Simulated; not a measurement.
# Pt_Li in LiF (Fm-3m), charge 0

Wanted: the geometry of Pt_Li at charge 0 in LiF (Fm-3m), and the states that it brings. We take a cell of 54 host atoms with 1 Li taken out and 1 Pt put in.

Method: plane-wave PAW DFT, PBEsol; relaxation and single points of a defect supercell.

### 1. Starting point

The cell holds 54 atoms: 26 Li, 27 F and 1 Pt. Its edges and angles: a = 8.499 Å, b = 8.499 Å, c = 8.499 Å, α = 60.0°, β = 60.0°, γ = 60.0°. It derives from LiF (space group Fm-3m). Nearest the centre at fractional (0.667, 0.667, 0.333): Pt51 at 0.00 Å, F28 at 2.00 Å, F34 at 2.00 Å, F32 at 2.00 Å, F44 at 2.00 Å, F46 at 2.00 Å, F50 at 2.00 Å, Li13 at 2.83 Å.

Screening for the image-charge correction: ε∞ = 2.09, ε0 = 9.46, from a response run on this crystal (DFPT, PBEsol) at that run's own cell.

The cell's shortest repeat is 8.5 Å.

Spin is on, and the cell's moment is fixed at 1 μB.

### 2. Geometry, PBEsol

Random displacements of about 0.05 Å break the site symmetry at the start, so that the relaxation can reach a distorted minimum if there is one. Forces are taken at one point at (¼, ¼, ¼). The electron count is odd, so at least one spin is unpaired; this run locks the moment at 1 μB.

q0_M1.relax/input.yaml

```yaml
crystal:
  lattice:
    - [0.0, 6.00988155, 6.00988155]
    - [6.00988155, 0.0, 6.00988155]
    - [6.00988155, 6.00988155, 0.0]
  atoms:
    - { symbol: Li, position: [0.0, 0.0, 0.0] }
    - { symbol: F, position: [0.16666667, 0.16666667, 0.16666667] }
    - { symbol: Li, position: [0.0, 0.0, 0.33333333] }
    - { symbol: F, position: [0.16666667, 0.16666667, 0.5] }
    - { symbol: Li, position: [0.0, 0.0, 0.66666667] }
    - { symbol: F, position: [0.16666667, 0.16666667, 0.83333333] }
    - { symbol: Li, position: [0.0, 0.33333333, 0.0] }
    - { symbol: F, position: [0.16666667, 0.5, 0.16666667] }
    - { symbol: Li, position: [0.0, 0.33333333, 0.33333333] }
    - { symbol: F, position: [0.16666667, 0.5, 0.5] }
    - { symbol: Li, position: [0.0, 0.33333333, 0.66666667] }
    - { symbol: F, position: [0.16666667, 0.5, 0.83333333] }
    - { symbol: Li, position: [0.0, 0.66666667, 0.0] }
    - { symbol: F, position: [0.16666667, 0.83333333, 0.16666667] }
    - { symbol: Li, position: [0.0, 0.66666667, 0.33333333] }
    - { symbol: F, position: [0.16666667, 0.83333333, 0.5] }
    - { symbol: Li, position: [0.0, 0.66666667, 0.66666667] }
    - { symbol: F, position: [0.16666667, 0.83333333, 0.83333333] }
    - { symbol: Li, position: [0.33333333, 0.0, 0.0] }
    - { symbol: F, position: [0.5, 0.16666667, 0.16666667] }
    - { symbol: Li, position: [0.33333333, 0.0, 0.33333333] }
    - { symbol: F, position: [0.5, 0.16666667, 0.5] }
    - { symbol: Li, position: [0.33333333, 0.0, 0.66666667] }
    - { symbol: F, position: [0.5, 0.16666667, 0.83333333] }
    - { symbol: Li, position: [0.33333333, 0.33333333, 0.0] }
    - { symbol: F, position: [0.5, 0.5, 0.16666667] }
    - { symbol: Li, position: [0.33333333, 0.33333333, 0.33333333] }
    - { symbol: F, position: [0.5, 0.5, 0.5] }
    - { symbol: Li, position: [0.33333333, 0.33333333, 0.66666667] }
    - { symbol: F, position: [0.5, 0.5, 0.83333333] }
    - { symbol: Li, position: [0.33333333, 0.66666667, 0.0] }
    - { symbol: F, position: [0.5, 0.83333333, 0.16666667] }
    - { symbol: Li, position: [0.33333333, 0.66666667, 0.33333333] }
    - { symbol: F, position: [0.5, 0.83333333, 0.5] }
    - { symbol: Li, position: [0.33333333, 0.66666667, 0.66666667] }
    - { symbol: F, position: [0.5, 0.83333333, 0.83333333] }
    - { symbol: Li, position: [0.66666667, 0.0, 0.0] }
    - { symbol: F, position: [0.83333333, 0.16666667, 0.16666667] }
    - { symbol: Li, position: [0.66666667, 0.0, 0.33333333] }
    - { symbol: F, position: [0.83333333, 0.16666667, 0.5] }
    - { symbol: Li, position: [0.66666667, 0.0, 0.66666667] }
    - { symbol: F, position: [0.83333333, 0.16666667, 0.83333333] }
    - { symbol: Li, position: [0.66666667, 0.33333333, 0.0] }
    - { symbol: F, position: [0.83333333, 0.5, 0.16666667] }
    - { symbol: Li, position: [0.66666667, 0.33333333, 0.33333333] }
    - { symbol: F, position: [0.83333333, 0.5, 0.5] }
    - { symbol: Li, position: [0.66666667, 0.33333333, 0.66666667] }
    - { symbol: F, position: [0.83333333, 0.5, 0.83333333] }
    - { symbol: Li, position: [0.66666667, 0.66666667, 0.0] }
    - { symbol: F, position: [0.83333333, 0.83333333, 0.16666667] }
    - { symbol: Pt, position: [0.66666667, 0.66666667, 0.33333333] }
    - { symbol: F, position: [0.83333333, 0.83333333, 0.5] }
    - { symbol: Li, position: [0.66666667, 0.66666667, 0.66666667] }
    - { symbol: F, position: [0.83333333, 0.83333333, 0.83333333] }
  host:
    repeats: [3, 3, 3]
    atoms:
      - { symbol: Li, position: [0.0, 0.0, 0.0] }
      - { symbol: F, position: [0.5, 0.5, 0.5] }
basis:
  ecutwfc: 420
  xc_grid: 2
hamiltonian:
  xc: pbesol
  pseudopotentials: { kind: paw, paw: { folder: soft_1 }, xc_functional: pbe }
kpoints:
  mp_grid: { grid: [1, 1, 1], shift: [0.25, 0.25, 0.25] }
magnetization:
  spin_polarized: true
  initial_magnetization: 1
  spin_locking: { lock_magnetization: hard }
scf:
  occupations: { method: fixed }
  max_iter: 100
output:
  forces: true
  charged_corrections:
    epsilon: 2.09
    static_epsilon: 9.46
    defect_position: [0.666667, 0.666667, 0.333333]
relax:
  f_tol: 0.02
  max_steps: 80
  random_displacement: { amplitude: 0.05, seed: 7998 }
checkpoint:
  write: "../q0_M1.relax.run"
  compress: false
  write_wavefunctions: true
  write_every: 100000
```

The run is started by

```
$ dft run input.yaml --threads 4 --pin off --max-ram 7536MiB --backend cpu --events-out ev --progress --plain --runs-dir out
```

Numbers of over 12 decimals in the logs are rounded to 6 here.

The log of the run:

```text
[... repeated set-up lines and file paths are left out, and long positions are rounded to six places ...]
Engine: dft, aarch64-unknown-linux-gnu
Pseudopotentials: kind: paw
Pseudopotential: Li, paw, valence charge 3, recommended cutoff 420 eV (normal), soft_1/Li.paw
Pseudopotential: F, paw, valence charge 7, recommended cutoff 420 eV (normal), soft_1/F.paw
Pseudopotential: Pt, paw, valence charge 18, recommended cutoff 420 eV (normal), soft_1/Pt.paw
Functional definition: PBEsol
  exchange = pbesol_x
  correlation = pbesol_c
Crystal: 54 atoms, lattice volume = 434.138 Å³
Basis set: ecut = 420 eV, 8441 PW (Γ), exchange–correlation on 120×120×120 points (8 copies of the dense FFT grid, shifted against one another)
Bands: 197, of which v1, the nominal top of the filled ones, is band 143 counted from 1 (142 counted from 0)
Symmetry: 1 space group operations
k-points: 1
Non-local potential: Li, projectors of the file, l = 0: 3, l = 1: 2, l = 2: 1
Non-local potential: F, projectors of the file, l = 0: 2, l = 1: 2, l = 2: 1
Non-local potential: Pt, projectors of the file, l = 0: 3, l = 1: 2, l = 2: 2, l = 3: 1
PAW form: soft (Blöchl's): semilocal exchange-correlation on the pseudo side does not see the compensation charge
PAW frozen core: F, regenerated for the run's functional, and the local potential with it (the file was generated under x = pbe(κ = 0.804, μ = 0.219515), c = pbe(β = 0.066725))
PAW frozen core: Pt, regenerated for the run's functional, and the local potential with it (the file was generated under x = pbe(κ = 0.804, μ = 0.219515), c = pbe(β = 0.066725))
PAW one-centre angular grid: Li, 110 points (default); XC on 64 Gauss nodes
PAW one-centre angular grid: F, 110 points (default); XC on 64 Gauss nodes
PAW one-centre angular grid: Pt, 590 points (default); XC on 64 Gauss nodes
Initial density: superposition of atomic densities (chi_scale 0.1, normalization cell, long waves kept (reshape's long-wave potential 0.47 eV rms))
Starting moments: Σ|m| = 1 μB on 54 of 54 sites
Initial wavefunctions: pseudopotential atomic-orbital guess
Functional: x = pbesol(κ = 0.804, μ = 0.123457), c = pbesol(β = 0.046)
SCF iter   1: F=—  HF=-39351.662666 eV  |F-HF|=—  |Δ(HF+E_count)|=         —  Δρ=4.76e-2 (↑4.76e-2 ↓4.61e-2)  dr2=3.55e1  dr2_m=4.20e-1  M=1.000 μB ∫|m|=1.040 μB  β_m=0.30  ethr=3.10e-3  ⟨swp⟩=5.0  Hψ=1182  notcnv=0  defer=92
preconditioner: auto → Resta (q_TF=auto, 2.543 Å⁻¹)  ε∞=2.9  [insulator: Δε(μ)=0.133 eV  Ē_g=19.265 eV  n_scr=112 (ndim 8)  ℏωp=26.7 eV  f_vac=0.000  ε∞_Penn≈2.9]
spin=Collinear: Resta preconditioning applied to the charge; magnetization (m = ρ↑ − ρ↓) channel mixes plain (no charge-response kernel on spin).
SCF iter   2: F=—  HF=-39345.563322 eV  |F-HF|=—  |Δ(HF+E_count)|=    6.10e0  Δρ=2.70e-2 (↑2.70e-2 ↓2.57e-2)  dr2=9.17e0  dr2_m=3.13e-1  M=1.000 μB ∫|m|=1.048 μB  β_m=0.44  ethr=3.10e-3  ⟨swp⟩=2.5  Hψ=704  notcnv=0  defer=101
SCF iter   3: F=—  HF=-39345.464059 eV  |F-HF|=—  |Δ(HF+E_count)|=   9.93e-2  Δρ=2.33e-2 (↑9.59e-3 ↓2.33e-2)  dr2=1.86e0  dr2_m=4.37e-1  M=1.000 μB ∫|m|=1.054 μB  β_m=0.50  ethr=3.10e-3  ⟨swp⟩=2.5  Hψ=701  notcnv=0  defer=104
SCF iter   4: F=—  HF=-39345.707182 eV  |F-HF|=—  |Δ(HF+E_count)|=   2.43e-1  Δρ=1.65e-2 (↑6.26e-3 ↓1.65e-2)  dr2=1.02e0  dr2_m=2.00e-1  M=1.000 μB ∫|m|=1.062 μB  β_m=0.45  ethr=6.54e-4  ⟨swp⟩=2.0  Hψ=560  notcnv=0  defer=105
SCF iter   5: F=—  HF=-39345.678204 eV  |F-HF|=—  |Δ(HF+E_count)|=   2.90e-2  Δρ=1.21e-2 (↑2.73e-3 ↓1.21e-2)  dr2=3.57e-1  dr2_m=1.36e-1  M=1.000 μB ∫|m|=1.063 μB  β_m=0.50  ethr=3.57e-4  ⟨swp⟩=2.0  Hψ=414  notcnv=0  defer=105
SCF iter   6: F=—  HF=-39345.675314 eV  |F-HF|=—  |Δ(HF+E_count)|=   2.89e-3  Δρ=9.35e-3 (↑1.05e-3 ↓9.35e-3)  dr2=1.78e-1  dr2_m=8.51e-2  M=1.000 μB ∫|m|=1.075 μB  β_m=0.74  ethr=1.25e-4  ⟨swp⟩=2.0  Hψ=445  notcnv=0  defer=105
SCF iter   7: F=—  HF=-39345.673796 eV  |F-HF|=—  |Δ(HF+E_count)|=   1.52e-3  Δρ=1.04e-2 (↑3.43e-4 ↓1.04e-2)  dr2=1.92e-1  dr2_m=1.06e-1  M=1.000 μB ∫|m|=1.052 μB  β_m=0.51  ethr=6.25e-5  ⟨swp⟩=2.0  Hψ=446  notcnv=0  defer=105
SCF iter   8: F=—  HF=-39345.673846 eV  |F-HF|=—  |Δ(HF+E_count)|=   5.02e-5  Δρ=1.15e-2 (↑3.84e-4 ↓1.15e-2)  dr2=2.46e-1  dr2_m=1.30e-1  M=1.000 μB ∫|m|=1.052 μB  β_m=0.76  ethr=6.25e-5  ⟨swp⟩=1.0  Hψ=410  notcnv=0  defer=96
SCF iter   9: F=—  HF=-39345.678884 eV  |F-HF|=—  |Δ(HF+E_count)|=   5.04e-3  Δρ=9.23e-3 (↑3.35e-4 ↓9.23e-3)  dr2=1.57e-1  dr2_m=8.42e-2  M=1.000 μB ∫|m|=1.080 μB  β_m=0.54  ethr=6.25e-5  ⟨swp⟩=2.0  Hψ=446  notcnv=0  defer=101
SCF iter  10: F=—  HF=-39345.672512 eV  |F-HF|=—  |Δ(HF+E_count)|=   6.37e-3  Δρ=7.12e-3 (↑1.07e-4 ↓7.12e-3)  dr2=9.48e-2  dr2_m=4.99e-2  M=1.000 μB ∫|m|=1.083 μB  β_m=0.72  ethr=5.50e-5  ⟨swp⟩=2.0  Hψ=301  notcnv=0  defer=96
SCF iter  11: F=—  HF=-39345.668779 eV  |F-HF|=—  |Δ(HF+E_count)|=   3.73e-3  Δρ=9.30e-3 (↑1.09e-4 ↓9.30e-3)  dr2=1.52e-1  dr2_m=8.59e-2  M=1.000 μB ∫|m|=1.053 μB  β_m=0.74  ethr=3.32e-5  ⟨swp⟩=2.0  Hψ=445  notcnv=0  defer=97
SCF iter  12: F=—  HF=-39345.667498 eV  |F-HF|=—  |Δ(HF+E_count)|=   1.28e-3  Δρ=3.61e-3 (↑1.52e-4 ↓3.61e-3)  dr2=2.41e-2  dr2_m=1.29e-2  M=1.000 μB ∫|m|=1.074 μB  β_m=0.73  ethr=3.32e-5  ⟨swp⟩=2.0  Hψ=301  notcnv=0  defer=96
SCF iter  13: F=—  HF=-39345.667773 eV  |F-HF|=—  |Δ(HF+E_count)|=   2.75e-4  Δρ=7.18e-3 (↑2.91e-4 ↓7.18e-3)  dr2=9.39e-2  dr2_m=5.10e-2  M=1.000 μB ∫|m|=1.098 μB  β_m=0.55  ethr=8.46e-6  ⟨swp⟩=2.0  Hψ=443  notcnv=0  defer=96  recentre
SCF iter  14: F=—  HF=-39345.667345 eV  |F-HF|=—  |Δ(HF+E_count)|=   4.28e-4  Δρ=3.93e-3 (↑3.67e-5 ↓3.93e-3)  dr2=2.83e-2  dr2_m=1.54e-2  M=1.000 μB ∫|m|=1.078 μB  β_m=0.42  ethr=8.46e-6  ⟨swp⟩=2.0  Hψ=495  notcnv=0  defer=96
SCF iter  15: F=—  HF=-39345.666551 eV  |F-HF|=—  |Δ(HF+E_count)|=   7.93e-4  Δρ=3.39e-3 (↑3.78e-5 ↓3.39e-3)  dr2=1.91e-2  dr2_m=1.15e-2  M=1.000 μB ∫|m|=1.058 μB  β_m=0.30  ethr=8.46e-6  ⟨swp⟩=1.5  Hψ=359  notcnv=0  defer=96
SCF iter  16: F=-39345.296814 eV  HF=-39345.670416 eV  |F-HF|=3.74e-1  |Δ(HF+E_count)|=   3.86e-3  Δρ=2.06e-2 (↑5.31e-5 ↓2.06e-2)  dr2=7.77e-1  dr2_m=4.21e-1  M=1.000 μB ∫|m|=1.054 μB  β_m=0.28  ethr=6.71e-6  ⟨swp⟩=2.0  Hψ=443  notcnv=0  defer=96  recentre
SCF iter  17: F=-39345.653743 eV  HF=-39345.667418 eV  |F-HF|=1.37e-2  |Δ(HF+E_count)|=   3.00e-3  Δρ=3.89e-3 (↑1.42e-5 ↓3.89e-3)  dr2=2.76e-2  dr2_m=1.50e-2  M=1.000 μB ∫|m|=1.081 μB  β_m=0.06  ethr=6.71e-6  ⟨swp⟩=2.0  Hψ=443  notcnv=0  defer=96
[...]
at 4 of the mixer's solves, the last at iteration 23, it left a direction of its history that read negative out of its fit and stepped the other way along it
SCF 1 converged in 34 iterations: F = -39345.666752 eV  dr2 = 1.18e-7
  greatest PAW one-centre occupation: 1.001 electrons in one spin orbital (limit 2), on the Pt atom at site 50 (counted from 0), in its partial waves of l = 1
relax step   1: F+E_penalty+E_count = -39345.66675188 eV  Δ(F+E_penalty+E_count) = +0.000e0 eV  max|allowed force component| = 6.193e0 eV/Å  Δτ_max = 0.0000 Å  (34 SCF iters, dr2 threshold 1.00e-5 eV, accepted)
[... the SCF cycles and remarks between the steps are left out from here to the last step ...]
relax step   2: F+E_penalty+E_count = -39349.07997434 eV  Δ(F+E_penalty+E_count) = -3.413e0 eV  max|allowed force component| = 1.955e0 eV/Å  Δτ_max = 0.1985 Å  (8 SCF iters, dr2 threshold 1.00e-4 eV, accepted)
relax step   3: F+E_penalty+E_count = -39349.72608210 eV  Δ(F+E_penalty+E_count) = -6.461e-1 eV  max|allowed force component| = 2.063e-1 eV/Å  Δτ_max = 0.2000 Å  (6 SCF iters, dr2 threshold 1.00e-4 eV, accepted)
relax step   4: F+E_penalty+E_count = -39349.80337701 eV  Δ(F+E_penalty+E_count) = -7.729e-2 eV  max|allowed force component| = 2.770e-1 eV/Å  Δτ_max = 0.0571 Å  (6 SCF iters, dr2 threshold 2.66e-6 eV, accepted)
relax step   5: F+E_penalty+E_count = -39349.79851219 eV  Δ(F+E_penalty+E_count) = +4.865e-3 eV  max|allowed force component| = 2.375e-1 eV/Å  Δτ_max = 0.1162 Å  (6 SCF iters, dr2 threshold 4.79e-6 eV, rejected (line search))
relax step   6: F+E_penalty+E_count = -39349.83333947 eV  Δ(F+E_penalty+E_count) = -2.996e-2 eV  max|allowed force component| = 1.709e-1 eV/Å  Δτ_max = 0.0581 Å  (8 SCF iters, accepted)
relax step   7: F+E_penalty+E_count = -39349.83919239 eV  Δ(F+E_penalty+E_count) = -5.853e-3 eV  max|allowed force component| = 4.311e-2 eV/Å  Δτ_max = 0.0263 Å  (5 SCF iters, dr2 threshold 1.11e-5 eV, accepted)
SCF iter   1: F=—  HF=-39349.839094 eV  |F-HF|=—  |Δ(HF+E_count)|=         —  Δρ=4.77e-4 (↑4.14e-4 ↓4.77e-4)  dr2=1.28e-3  dr2_m=8.01e-5  M=1.000 μB ∫|m|=1.131 μB  β_m=0.30  ethr=9.57e-6  ⟨swp⟩=4.5  Hψ=713  notcnv=0  defer=105
SCF iter   2: F=—  HF=-39349.839122 eV  |F-HF|=—  |Δ(HF+E_count)|=   2.84e-5  Δρ=3.27e-4 (↑2.77e-4 ↓3.27e-4)  dr2=5.32e-4  dr2_m=3.87e-5  M=1.000 μB ∫|m|=1.131 μB  β_m=0.55  ethr=4.49e-7  ⟨swp⟩=2.0  Hψ=418  notcnv=0  defer=105
SCF iter   3: F=—  HF=-39349.839240 eV  |F-HF|=—  |Δ(HF+E_count)|=   1.18e-4  Δρ=7.23e-5 (↑6.37e-5 ↓7.23e-5)  dr2=4.23e-5  dr2_m=2.59e-6  M=1.000 μB ∫|m|=1.131 μB  β_m=0.58  ethr=1.87e-7  ⟨swp⟩=2.0  Hψ=584  notcnv=0  defer=94
SCF iter   4: F=—  HF=-39349.839872 eV  |F-HF|=—  |Δ(HF+E_count)|=   6.31e-4  Δρ=2.29e-5 (↑1.44e-5 ↓2.29e-5)  dr2=3.54e-6  dr2_m=2.60e-7  M=1.000 μB ∫|m|=1.131 μB  β_m=0.68  ethr=1.48e-8  ⟨swp⟩=2.0  Hψ=496  notcnv=0  defer=94
SCF iter   5: F=—  HF=-39349.839872 eV  |F-HF|=—  |Δ(HF+E_count)|=   1.66e-7  Δρ=5.90e-6 (↑5.81e-6 ↓5.90e-6)  dr2=4.03e-7  dr2_m=7.28e-9  M=1.000 μB ∫|m|=1.131 μB  β_m=0.68  ethr=1.24e-9  ⟨swp⟩=2.0  Hψ=584  notcnv=0  defer=94
SCF iter   6: F=-39349.839872 eV  HF=-39349.839872 eV  |F-HF|=9.70e-9  |Δ(HF+E_count)|=   2.84e-8  Δρ=2.40e-6 (↑2.16e-6 ↓2.40e-6)  dr2=5.15e-8  dr2_m=9.77e-10  M=1.000 μB ∫|m|=1.131 μB  ethr=3.51e-11  ⟨swp⟩=3.0  Hψ=972  notcnv=0
SCF 8 converged in 6 iterations: F = -39349.839872 eV  dr2 = 5.15e-8
relax step   8: F+E_penalty+E_count = -39349.83987175 eV  Δ(F+E_penalty+E_count) = -6.794e-4 eV  max|allowed force component| = 9.143e-3 eV/Å  Δτ_max = 0.0090 Å  (6 SCF iters, accepted)
NSCF: frozen V_eff on 1 k-points
the band table was solved once a step of the walk had ended and its energy, with any forces and stress, was formed, with the checks that follow a solve (1873 applications of the Hamiltonian). They found nothing against the state; [...]
SCF converged after 6 iterations
Stability checked in part: among states of this total moment the steps that led to this state did not find it unstable. No probe was made; neither looks for a lower state of another moment (fixed_total_moment; see scf.lower_state_search)
Magnetization: 1.0000 μB (143.0000 up, 142.0000 down)
Absolute magnetization: 1.1322 μB (∫|ρ↑−ρ↓|, with the PAW one-centre terms)
Spin contamination: 0.0068 ħ² per cell (⟨S²⟩ above its minimum at these occupations)
Per-site moments (μB) at R_I (Å): [(0.00133214, 0.766946), (0.000336265, 0.804949), (-9.663638422400566e-6, 0.823747), [... 51 left out ...]
Free energy (F): -39349.839872 eV
Harris-Foulkes:  -39349.839872 eV  (|F-HF|=9.70e-9)
Internal energy: -39349.839872 eV  (E = F + TS)
E sigma→0 (E₀):  -39349.839872 eV
Fermi energy:    6.353190 (↑ 6.187495, ↓ 6.353190) eV
--- Per-component energies (eV) ---
  E_band       = -3281.429269
  E_kinetic    = 6419.774588
  E_local      = -19669.356291  (includes V_loc(G=0)·N_el)
  E_nonlocal   = 2073.572744
  E_hartree    = 6933.898212
  E_xc         = -2540.151277
  E_vxc        = -3254.088848  (∫ρ·V_xc dr)
  E_paw        = -15290.452887  (= ΣΔE_a)
  E_vpaw       = -2719.154377  (= ΣTr[D̂ρ^β])
  E_aug_tail   = 0.027157  (compensation charges beyond the density's cutoff)
  E_ewald      = -17278.585101
  E_core_change = 1.432983  (= ΣΔE_core)
  E_smearing   = -0.000000  (= −TS)
  E_closure    = 0.000000  (closes the sum)
  Σ components = -39349.839872   (vs F -39349.839872, Δ=0.00e0)
--- Forces (eV/Å), atoms counted from 1 ---
  atom   1  Li     0.00032183    -0.00110815     0.00275377
  atom   2  F      0.00115619    -0.00244655    -0.00010662
  [... 25 atoms left out ...]
  atom  28  F     -0.00016539     0.00914381    -0.00430171
  [... 3 atoms left out ...]
  atom  32  F      0.00741014     0.00247927     0.00858740
  [... 1 atom left out ...]
  atom  34  F     -0.00024128    -0.00499161     0.00109942
  atom  35  Li     0.00033928    -0.00022947    -0.00165088
  [... 8 atoms left out ...]
  atom  44  F      0.00270282     0.00862660     0.00011231
  [... 1 atom left out ...]
  atom  46  F     -0.00850204    -0.00354583    -0.00868609
  atom  47  Li     0.00026549     0.00248923     0.00248820
  [... 2 atoms left out ...]
  atom  50  F     -0.00066854    -0.00561504     0.00367553
  atom  51  Pt    -0.00126228    -0.00317947    -0.00032338
  [... 1 atom left out ...]
  atom  53  Li    -0.00085521    -0.00184701    -0.00000334
  [... 1 atom left out ...]
  max |Σ_I F_I| component: 8.11e-5 eV/Å
--- Band table (eV) ---
  k-point 0 ↑: bands = ["-91.0014", "-45.6506", "-45.6462", "-44.6494", [... 189 left out ...] "19.2270", "19.4230", "19.4266", "19.5257"]
  k-point 0 ↓: bands = ["-90.5472", "-44.9390", "-44.9341", "-44.4159", [... 189 left out ...] "19.2267", "19.4308", "19.4315", "19.5300"]
--- Relaxed structure (8 steps of the walk, 7 accepted, 0 SCFs on fresh bases) ---
  F+E_penalty+E_count = -39349.83987175 eV   max|allowed force component| = 9.143e-3 eV/Å
  atoms:
    - { symbol: Li, position: [0.000773, 0.000277, -0.000342] }
    - { symbol: F, position: [0.158618, 0.174717, 0.166358] }
    [... 25 atoms left out ...]
    - { symbol: F, position: [0.487235, 0.487796, 0.511641] }
    [... 3 atoms left out ...]
    - { symbol: F, position: [0.461386, 0.870649, 0.128140] }
    [... 1 atom left out ...]
    - { symbol: F, position: [0.488405, 0.845358, 0.513304] }
    - { symbol: Li, position: [0.327568, 0.666550, 0.672848] }
    [... 8 atoms left out ...]
    - { symbol: F, position: [0.845317, 0.487502, 0.153592] }
    [... 1 atom left out ...]
    - { symbol: F, position: [0.872405, 0.462252, 0.538992] }
    - { symbol: Li, position: [0.677792, 0.329196, 0.670908] }
    [... 2 atoms left out ...]
    - { symbol: F, position: [0.846488, 0.845197, 0.155267] }
    - { symbol: Pt, position: [0.666997, 0.666365, 0.333504] }
    [... 1 atom left out ...]
    - { symbol: Li, position: [0.677697, 0.655922, 0.670984] }
    [... 1 atom left out ...]
```

The job ended after 71 s (4 threads of Arm Neoverse V1, shared host; peak memory 1.3 GiB; 4.6 min of CPU time).

Relaxation path:

```
step  energy less that of the first step (eV)  largest force component (eV/Å)
   1                                   0.0000                          6.1926
   2                                  -3.4132                          1.9548
   3                                  -4.0593                          0.2063
   4                                  -4.1366                          0.2770
   5                                  -4.1318                          0.2375
   6                                  -4.1666                          0.1709
   7                                  -4.1724                          0.0431
   8                                  -4.1731                          0.0091
```

Relaxation step 5 was tried and not accepted.

The atoms that moved most (Å, from the sites as typed, ahead of the random displacement, the mean shift of all atoms taken out):

```
atom      dx      dy      dz  length
 F46   0.008   0.467   0.008   0.467
 F32  -0.007  -0.466  -0.008   0.466
Li11   0.001   0.179   0.001   0.179
Li19  -0.001  -0.178  -0.001   0.178
 F44  -0.153  -0.009  -0.003   0.154
 F34   0.153   0.008   0.003   0.153
 F50   0.003   0.008   0.150   0.151
 F28  -0.003  -0.009  -0.150   0.150
```

The largest force component ends at 0.0091 eV/Å, within the tolerance of 0.02 eV/Å. The energy fell by 4.17 eV, counted from the randomly displaced start.

Neighbours of Pt51 at the end:

```
atom  distance (Å)
 F50         2.153
 F28         2.154
 F44         2.156
 F34         2.156
 F46         2.469
 F32         2.470
 Li9         2.868
Li47         2.868
Li37         2.868
Li21         2.869
Li49         2.871
Li15         2.871
Li53         2.871
Li33         2.871
Li13         2.884
Li35         2.885
```

[end of part 1 of 2]

[Logs are printed without paths, hosts, clocks, repeated set-up lines and the standing remarks that a program may print on its own settings, such as how far it seeks lower states.]

[Hosts, paths, dates, database ids (printed as entryN), source tags and the programs' standing remarks are cut or masked in the printed files.]

[A defect's name tells the site on which it was built; relaxed atoms can leave that site.]

[For some hosts the program warned that the k-mesh of the response run may be too coarse for force constants and the static dielectric constant; such warnings are not shown here.]
